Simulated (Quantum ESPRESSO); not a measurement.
## SrMn2As2: parallel and opposed starts

Does SrMn2As2 prefer parallel or opposed moments, or none?

Calculated with Quantum ESPRESSO 7.5; PBE; plane waves with GBRV 1.5 PBE potentials, no spin-orbit coupling.

The experiments to compare with:

“Antiferromagnetism in trigonal SrMn2As2 and CaMn2As2 single crystals” (2016, arxiv:1605.02052) quotes from earlier work for SrMn2As2, trigonal CaAl2Si2-type (companion study): moment (ordered moment per Mn, collinear AFM in ab plane) 3.6 μB [quoted from a companion neutron diffraction study].

## Step 1: Starting point

Symmetry: P-3m1, No. 164, trigonal system. Conventional cell: a = 4.076 Å, b = 4.076 Å, c = 7.351 Å, α = 90.00°, β = 90.00°, γ = 120.00°. Sr has 6 As at 3.14 Å nearest. Nearest to Mn lie 4 As at 2.43 to 2.48 Å. Nearest to As lie 4 Mn at 2.43 to 2.48 Å and 3 Sr at 3.14 Å. Farther neighbours are not listed.

The cell comes from Materials Project 2023-11-01, a database of computed structures, and need not be the stable phase.

## Step 2: Run 1 (ferro ++)

The signs are those of the starting moments on the seeded atoms, the atoms that are given a moment.

Input file pw.in:

```
&CONTROL
  calculation = 'scf'
  prefix = 'pwscf'
  outdir = './tmp'
  pseudo_dir = './pseudo'
  disk_io = 'nowf'
/
&SYSTEM
  ibrav = 0
  celldm(1) = 8
  nat = 5
  ntyp = 3
  ecutwfc = 40
  ecutrho = 280
  nbnd = 38
  occupations = 'smearing'
  smearing = 'fd'
  degauss = 0.00734986
  nspin = 2
  starting_magnetization(1) = 0
  starting_magnetization(2) = 0.2333
  starting_magnetization(3) = 0
/
&ELECTRONS
  conv_thr = 1d-08
  electron_maxstep = 150
  mixing_beta = 0.3
/
ATOMIC_SPECIES
Sr     87.6200 sr_pbe_v1.uspp.F.UPF
Mn     54.9380 mn_pbe_v1.5.uspp.F.UPF
As     74.9216 as_pbe_v1.uspp.F.UPF
CELL_PARAMETERS alat
   0.9628886845732    0.0000000000000    0.0000000000000
  -0.4814443422984    0.8338860618582    0.0000000000000
   0.0000000000000    0.0000000000000    1.7365324055280
ATOMIC_POSITIONS crystal
Sr      0.0000000000    0.0000000000    0.0000000000
Mn      0.6666666700    0.3333333300    0.3876830000
Mn      0.3333333300    0.6666666700    0.6123170000
As      0.6666666700    0.3333333300    0.7179570000
As      0.3333333300    0.6666666700    0.2820430000
K_POINTS automatic
12 12 6 0 0 0
```

On the command line:

```console
$ OMP_NUM_THREADS=1 mpirun -n 4 pw.x -nk 4 -in pw.in > pw.out
```

The program printed:

```text
Program PWSCF v.7.5 starts

     Message from routine setup:
     using ibrav=0 with symmetry is DISCOURAGED, use correct ibrav instead

     K-points division:     npool     =       4
     Subspace diagonalization in iterative solution of the eigenvalue problem:

     G-vector sticks info
     --------------------
     sticks:   dense  smooth     PW     G-vecs:    dense   smooth      PW
     Sum        1147     649    199                56575    24427    3985

     Using Slab Decomposition

     bravais-lattice index     =            0
     lattice parameter (alat)  =       8.0000  a.u.
     unit-cell volume          =     713.8972 (a.u.)^3
     number of atoms/cell      =            5
     number of atomic types    =            3
     number of electrons       =        50.00
     number of Kohn-Sham states=           38
     kinetic-energy cutoff     =      40.0000  Ry
     charge density cutoff     =     280.0000  Ry
     scf convergence threshold =      1.0E-08
     mixing beta               =       0.3000
     number of iterations used =            8  plain     mixing
     Exchange-correlation= SLA  PW   PBE  PBE
                           (   1   4   3   4   0   0   0)

     celldm(1)=   8.000000  celldm(2)=   0.000000  celldm(3)=   0.000000
     celldm(4)=   0.000000  celldm(5)=   0.000000  celldm(6)=   0.000000

     crystal axes: (cart. coord. in units of alat)
               a(1) = (   0.962889   0.000000   0.000000 )
               a(2) = (  -0.481444   0.833886   0.000000 )
               a(3) = (   0.000000   0.000000   1.736532 )

     reciprocal axes: (cart. coord. in units 2 pi/alat)
               b(1) = (  1.038542  0.599602 -0.000000 )
               b(2) = (  0.000000  1.199205  0.000000 )
               b(3) = (  0.000000 -0.000000  0.575860 )

     PseudoPot. # 1 for Sr read from file:
     sr_pbe_v1.uspp.F.UPF
     Pseudo is Ultrasoft + core correction, Zval = 10.0
     Generated by new atomic code, or converted to UPF format
     Using radial grid of  883 points,  6 beta functions with:
                l(1) =   0
                l(2) =   0
                l(3) =   1
                l(4) =   1
                l(5) =   2
                l(6) =   2
     Q(r) pseudized with  6 coefficients,  rinner =    1.400   1.400   1.400
                                                       1.400   1.400

     PseudoPot. # 2 for Mn read from file:
     mn_pbe_v1.5.uspp.F.UPF
     Pseudo is Ultrasoft + core correction, Zval = 15.0
     Generated by new atomic code, or converted to UPF format
     Using radial grid of  859 points,  6 beta functions with:
                l(1) =   0
                l(2) =   0
                l(3) =   1
                l(4) =   1
                l(5) =   2
                l(6) =   2
     Q(r) pseudized with  8 coefficients,  rinner =    0.950   0.950   0.950
                                                       0.950   0.950

     PseudoPot. # 3 for As read from file:
     as_pbe_v1.uspp.F.UPF
     Pseudo is Ultrasoft + core correction, Zval =  5.0
     Generated by new atomic code, or converted to UPF format
     Using radial grid of  875 points,  6 beta functions with:
                l(1) =   0
                l(2) =   0
                l(3) =   1
                l(4) =   1
                l(5) =   2
                l(6) =   2
     Q(r) pseudized with  8 coefficients,  rinner =    1.300   1.300   1.300
                                                       1.300   1.300

     atomic species   valence    mass     pseudopotential
     Sr               10.00    87.62000     Sr( 1.00)
     Mn               15.00    54.93800     Mn( 1.00)
     As                5.00    74.92160     As( 1.00)

     Starting magnetic structure
     atomic species   magnetization
     Sr              0.000
     Mn              0.233
     As              0.000

     12 Sym. Ops., with inversion, found

   Cartesian axes

     site n.     atom                  positions (alat units)
         1        Sr     tau(   1) = (   0.0000000   0.0000000   0.0000000  )
         2        Mn     tau(   2) = (   0.4814443   0.2779620   0.6732241  )
         3        Mn     tau(   3) = (  -0.0000000   0.5559240   1.0633083  )
         4        As     tau(   4) = (   0.4814443   0.2779620   1.2467556  )
         5        As     tau(   5) = (  -0.0000000   0.5559240   0.4897768  )

     number of k points=   100  Fermi-Dirac smearing, width (Ry)=  0.0073

     Number of k-points >= 100: set verbosity='high' to print them.

     Dense  grid:    56575 G-vectors     FFT dimensions: (  45,  45,  75)

     Smooth grid:    24427 G-vectors     FFT dimensions: (  32,  32,  60)

     Check: negative core charge=   -0.000020
     Generating pointlists ...
     new r_m :   0.3056 (alat units)  2.4450 (a.u.) for type    1
     new r_m :   0.2366 (alat units)  1.8927 (a.u.) for type    2
     new r_m :   0.2366 (alat units)  1.8927 (a.u.) for type    3

     Initial potential from superposition of free atoms

     starting charge      48.9657, renormalised to      50.0000

     negative rho (up, down):  3.229E-02 3.230E-02
     Starting wfcs are   47 randomized atomic wfcs

     Self-consistent Calculation

     iteration #  1     ecut=    40.00 Ry     beta= 0.30
     Davidson diagonalization with overlap
     ethr =  1.00E-02,  avg # of iterations =  3.0

     negative rho (up, down):  3.205E-02 3.207E-02

     total energy              =    -572.96895052 Ry
     estimated scf accuracy    <       1.38835418 Ry

     total magnetization       =     6.00 Bohr mag/cell
     absolute magnetization    =     6.27 Bohr mag/cell

     iteration #  2     ecut=    40.00 Ry     beta= 0.30
     Davidson diagonalization with overlap
     ethr =  2.78E-03,  avg # of iterations =  2.2

     negative rho (up, down):  3.203E-02 3.206E-02

     total energy              =    -573.07849355 Ry
     estimated scf accuracy    <       1.10246366 Ry

     total magnetization       =     5.29 Bohr mag/cell
     absolute magnetization    =     6.01 Bohr mag/cell

     iteration #  3     ecut=    40.00 Ry     beta= 0.30
     Davidson diagonalization with overlap
     ethr =  2.20E-03,  avg # of iterations =  1.3

     negative rho (up, down):  3.209E-02 3.212E-02

     total energy              =    -573.23831903 Ry
     estimated scf accuracy    <       0.30974565 Ry

     total magnetization       =     6.31 Bohr mag/cell
     absolute magnetization    =     6.73 Bohr mag/cell

     [... further iterations left out ...]

     iteration # 12     ecut=    40.00 Ry     beta= 0.30
     Davidson diagonalization with overlap
     ethr =  6.42E-10,  avg # of iterations =  3.5

     negative rho (up, down):  3.262E-02 3.272E-02

     total energy              =    -573.27309789 Ry
     estimated scf accuracy    <       0.00000013 Ry

     total magnetization       =     5.93 Bohr mag/cell
     absolute magnetization    =     6.53 Bohr mag/cell

     iteration # 13     ecut=    40.00 Ry     beta= 0.30
     Davidson diagonalization with overlap
     ethr =  2.55E-10,  avg # of iterations =  2.0

     negative rho (up, down):  3.262E-02 3.272E-02

     total energy              =    -573.27309804 Ry
     estimated scf accuracy    <       0.00000004 Ry

     total magnetization       =     5.93 Bohr mag/cell
     absolute magnetization    =     6.53 Bohr mag/cell

     iteration # 14     ecut=    40.00 Ry     beta= 0.30
     Davidson diagonalization with overlap
     ethr =  7.47E-11,  avg # of iterations =  2.2

     negative rho (up, down):  3.262E-02 3.272E-02

     total energy              =    -573.27309810 Ry
     estimated scf accuracy    <       0.00000001 Ry

     total magnetization       =     5.93 Bohr mag/cell
     absolute magnetization    =     6.53 Bohr mag/cell

     iteration # 15     ecut=    40.00 Ry     beta= 0.30
     Davidson diagonalization with overlap
     ethr =  2.53E-11,  avg # of iterations =  2.4

     negative rho (up, down):  3.262E-02 3.272E-02

     Magnetic moment per site  (integrated on atomic sphere of radius R)
     atom   1 (R=0.306)  charge=  8.1449  magn=  0.0117
     atom   2 (R=0.237)  charge= 13.0958  magn=  2.8006
     atom   3 (R=0.237)  charge= 13.0958  magn=  2.8006
     atom   4 (R=0.237)  charge=  2.7003  magn= -0.0933
     atom   5 (R=0.237)  charge=  2.7003  magn= -0.0933

     End of self-consistent calculation

     Number of k-points >= 100: set verbosity='high' to print the bands.

     the Fermi energy is     9.6902 ev

!    total energy              =    -573.27309814 Ry
     estimated scf accuracy    <          1.2E-09 Ry
     smearing contrib. (-TS)   =      -0.01118574 Ry
     internal energy E=F+TS    =    -573.26191240 Ry

     The total energy is F=E-TS. E is the sum of the following terms:
     one-electron contribution =    -358.79627854 Ry
     hartree contribution      =     196.57977655 Ry
     xc contribution           =    -134.80224053 Ry
     ewald contribution        =    -276.24316987 Ry

     total magnetization       =     5.93 Bohr mag/cell
     absolute magnetization    =     6.53 Bohr mag/cell

     convergence has been achieved in  15 iterations

=------------------------------------------------------------------------------=
   JOB DONE.
=------------------------------------------------------------------------------=
```

It took 3.7 min on 4 MPI ranks of Intel Xeon at 2.70GHz, shared host; peak memory 0.91 GiB; 14 min of CPU time.

Spin moment in the atom's sphere by atom:

| atom | spin moment in the atom's sphere (μB) |
| --- | --- |
| Sr1 | 0.01 |
| Mn2 | 2.80 |
| Mn3 | 2.80 |
| As4 | -0.09 |
| As5 | -0.09 |

Read from the output:

* smearing term TS: 0.1522 eV
* magnetization: 5.927 μB
* absolute magnetization: 6.53 μB
* final state: ferromagnetic

## Step 3: Run 2 (antiferro +−)

pw.in, as its differences from that of step 2:

```diff
@@ -11,6 +11,6 @@
   nat = 5
-  ntyp = 3
+  ntyp = 4
   ecutwfc = 40
   ecutrho = 280
-  nbnd = 38
+  nbnd = 34
   occupations = 'smearing'
@@ -21,3 +21,4 @@
   starting_magnetization(2) = 0.2333
-  starting_magnetization(3) = 0
+  starting_magnetization(3) = -0.2333
+  starting_magnetization(4) = 0
 /
@@ -30,3 +31,4 @@
 Sr     87.6200 sr_pbe_v1.uspp.F.UPF
-Mn     54.9380 mn_pbe_v1.5.uspp.F.UPF
+Mn1    54.9380 mn_pbe_v1.5.uspp.F.UPF
+Mn2    54.9380 mn_pbe_v1.5.uspp.F.UPF
 As     74.9216 as_pbe_v1.uspp.F.UPF
@@ -38,4 +40,4 @@
 Sr      0.0000000000    0.0000000000    0.0000000000
-Mn      0.6666666700    0.3333333300    0.3876830000
-Mn      0.3333333300    0.6666666700    0.6123170000
+Mn1     0.6666666700    0.3333333300    0.3876830000
+Mn2     0.3333333300    0.6666666700    0.6123170000
 As      0.6666666700    0.3333333300    0.7179570000
```

The program printed:

```text
[banner, memory and clock lines left out]
Program PWSCF v.7.5 starts

     Message from routine setup:
     using ibrav=0 with symmetry is DISCOURAGED, use correct ibrav instead

     bravais-lattice index     =            0
     lattice parameter (alat)  =       8.0000  a.u.
     unit-cell volume          =     713.8972 (a.u.)^3
     number of atoms/cell      =            5
     number of atomic types    =            4
     number of electrons       =        50.00
     number of Kohn-Sham states=           34
     kinetic-energy cutoff     =      40.0000  Ry
     charge density cutoff     =     280.0000  Ry
     scf convergence threshold =      1.0E-08
     mixing beta               =       0.3000
     number of iterations used =            8  plain     mixing
     Exchange-correlation= SLA  PW   PBE  PBE
                           (   1   4   3   4   0   0   0)

     celldm(1)=   8.000000  celldm(2)=   0.000000  celldm(3)=   0.000000
     celldm(4)=   0.000000  celldm(5)=   0.000000  celldm(6)=   0.000000

     crystal axes: (cart. coord. in units of alat)
               a(1) = (   0.962889   0.000000   0.000000 )
               a(2) = (  -0.481444   0.833886   0.000000 )
               a(3) = (   0.000000   0.000000   1.736532 )

     reciprocal axes: (cart. coord. in units 2 pi/alat)
               b(1) = (  1.038542  0.599602 -0.000000 )
               b(2) = (  0.000000  1.199205  0.000000 )
               b(3) = (  0.000000 -0.000000  0.575860 )

     PseudoPot. # 1 for Sr read from file:
     sr_pbe_v1.uspp.F.UPF
     Pseudo is Ultrasoft + core correction, Zval = 10.0

     PseudoPot. # 2 for Mn read from file:
     mn_pbe_v1.5.uspp.F.UPF
     Pseudo is Ultrasoft + core correction, Zval = 15.0

     PseudoPot. # 3 for Mn read from file:
     mn_pbe_v1.5.uspp.F.UPF
     Pseudo is Ultrasoft + core correction, Zval = 15.0

     PseudoPot. # 4 for As read from file:
     as_pbe_v1.uspp.F.UPF
     Pseudo is Ultrasoft + core correction, Zval =  5.0

     atomic species   valence    mass     pseudopotential
     Sr               10.00    87.62000     Sr( 1.00)
     Mn1              15.00    54.93800     Mn( 1.00)
     Mn2              15.00    54.93800     Mn( 1.00)
     As                5.00    74.92160     As( 1.00)

     Starting magnetic structure
     atomic species   magnetization
     Sr              0.000
     Mn1             0.233
     Mn2            -0.233
     As              0.000

      6 Sym. Ops. (no inversion) found

   Cartesian axes

     site n.     atom                  positions (alat units)
         1        Sr     tau(   1) = (   0.0000000   0.0000000   0.0000000  )
         2        Mn1    tau(   2) = (   0.4814443   0.2779620   0.6732241  )
         3        Mn2    tau(   3) = (  -0.0000000   0.5559240   1.0633083  )
         4        As     tau(   4) = (   0.4814443   0.2779620   1.2467556  )
         5        As     tau(   5) = (  -0.0000000   0.5559240   0.4897768  )

     number of k points=   100  Fermi-Dirac smearing, width (Ry)=  0.0073

     Number of k-points >= 100: set verbosity='high' to print them.

     Dense  grid:    56575 G-vectors     FFT dimensions: (  45,  45,  75)

     Smooth grid:    24427 G-vectors     FFT dimensions: (  32,  32,  60)

     Check: negative core charge=   -0.000020
     Generating pointlists ...
     new r_m :   0.3056 (alat units)  2.4450 (a.u.) for type    1
     new r_m :   0.2366 (alat units)  1.8927 (a.u.) for type    2
     new r_m :   0.2366 (alat units)  1.8927 (a.u.) for type    3
     new r_m :   0.2366 (alat units)  1.8927 (a.u.) for type    4

     Initial potential from superposition of free atoms

     starting charge      48.9657, renormalised to      50.0000

     negative rho (up, down):  3.229E-02 3.229E-02
     Starting wfcs are   47 randomized atomic wfcs

     Self-consistent Calculation

     iteration #  1     ecut=    40.00 Ry     beta= 0.30
     Davidson diagonalization with overlap
     ethr =  1.00E-02,  avg # of iterations =  2.0

     negative rho (up, down):  3.208E-02 3.208E-02

     total energy              =    -573.03802031 Ry
     estimated scf accuracy    <       1.32715132 Ry

     total magnetization       =     0.00 Bohr mag/cell
     absolute magnetization    =     7.04 Bohr mag/cell

     iteration #  2     ecut=    40.00 Ry     beta= 0.30
     Davidson diagonalization with overlap
     ethr =  2.65E-03,  avg # of iterations =  2.0

     negative rho (up, down):  3.207E-02 3.207E-02

     total energy              =    -573.16484192 Ry
     estimated scf accuracy    <       0.72490170 Ry

     total magnetization       =     0.00 Bohr mag/cell
     absolute magnetization    =     6.68 Bohr mag/cell

     [... further iterations left out ...]

     iteration # 14     ecut=    40.00 Ry     beta= 0.30
     Davidson diagonalization with overlap
     ethr =  1.23E-09,  avg # of iterations =  2.2

     negative rho (up, down):  3.279E-02 3.279E-02

     total energy              =    -573.31185764 Ry
     estimated scf accuracy    <       0.00000006 Ry

     total magnetization       =     0.00 Bohr mag/cell
     absolute magnetization    =     7.69 Bohr mag/cell

     iteration # 15     ecut=    40.00 Ry     beta= 0.30
     Davidson diagonalization with overlap
     ethr =  1.12E-10,  avg # of iterations =  2.0

     negative rho (up, down):  3.279E-02 3.279E-02

     Magnetic moment per site  (integrated on atomic sphere of radius R)
     atom   1 (R=0.306)  charge=  8.1398  magn=  0.0000
     atom   2 (R=0.237)  charge= 13.0748  magn=  3.3252
     atom   3 (R=0.237)  charge= 13.0748  magn= -3.3252
     atom   4 (R=0.237)  charge=  2.7289  magn=  0.0188
     atom   5 (R=0.237)  charge=  2.7289  magn= -0.0188

     End of self-consistent calculation

     Number of k-points >= 100: set verbosity='high' to print the bands.

     the Fermi energy is     9.8976 ev

!    total energy              =    -573.31185765 Ry
     estimated scf accuracy    <          4.7E-09 Ry
     smearing contrib. (-TS)   =      -0.00544802 Ry
     internal energy E=F+TS    =    -573.30640963 Ry

     The total energy is F=E-TS. E is the sum of the following terms:
     one-electron contribution =    -358.44514932 Ry
     hartree contribution      =     196.35030136 Ry
     xc contribution           =    -134.96839180 Ry
     ewald contribution        =    -276.24316987 Ry

     total magnetization       =     0.00 Bohr mag/cell
     absolute magnetization    =     7.69 Bohr mag/cell

     convergence has been achieved in  15 iterations
```

The job ended after 3.9 min (4 MPI ranks; peak memory 0.88 GiB; 15 min of CPU time).

Spin moment in the atom's sphere by atom:

| atom | spin moment in the atom's sphere (μB) |
| --- | --- |
| Sr1 | 0.00 |
| Mn2 | 3.33 |
| Mn3 | -3.33 |
| As4 | 0.02 |
| As5 | -0.02 |

Numbers from this step:

| Quantity | Value |
| --- | --- |
| smearing term TS | 0.07412 eV |
| magnetization | 0 μB |
| absolute magnetization | 7.687 μB |
| final state | antiferromagnetic |

(Part 1 of 2 ends here.)

[Logs and program files are shortened in this print: banners, set-up blocks, solver, clock and traceback lines can be left out without a mark of their own.]

[Logs are printed without paths, hosts, clocks, repeated set-up lines and the standing remarks that a program may print on its own settings, such as how far it seeks lower states.]

[Hosts, paths, dates, database ids (printed as entryN), source tags and the programs' standing remarks are cut or masked in the printed files.]

[Where a cell is said to come from a database of computed structures, the database is the Materials Project.]
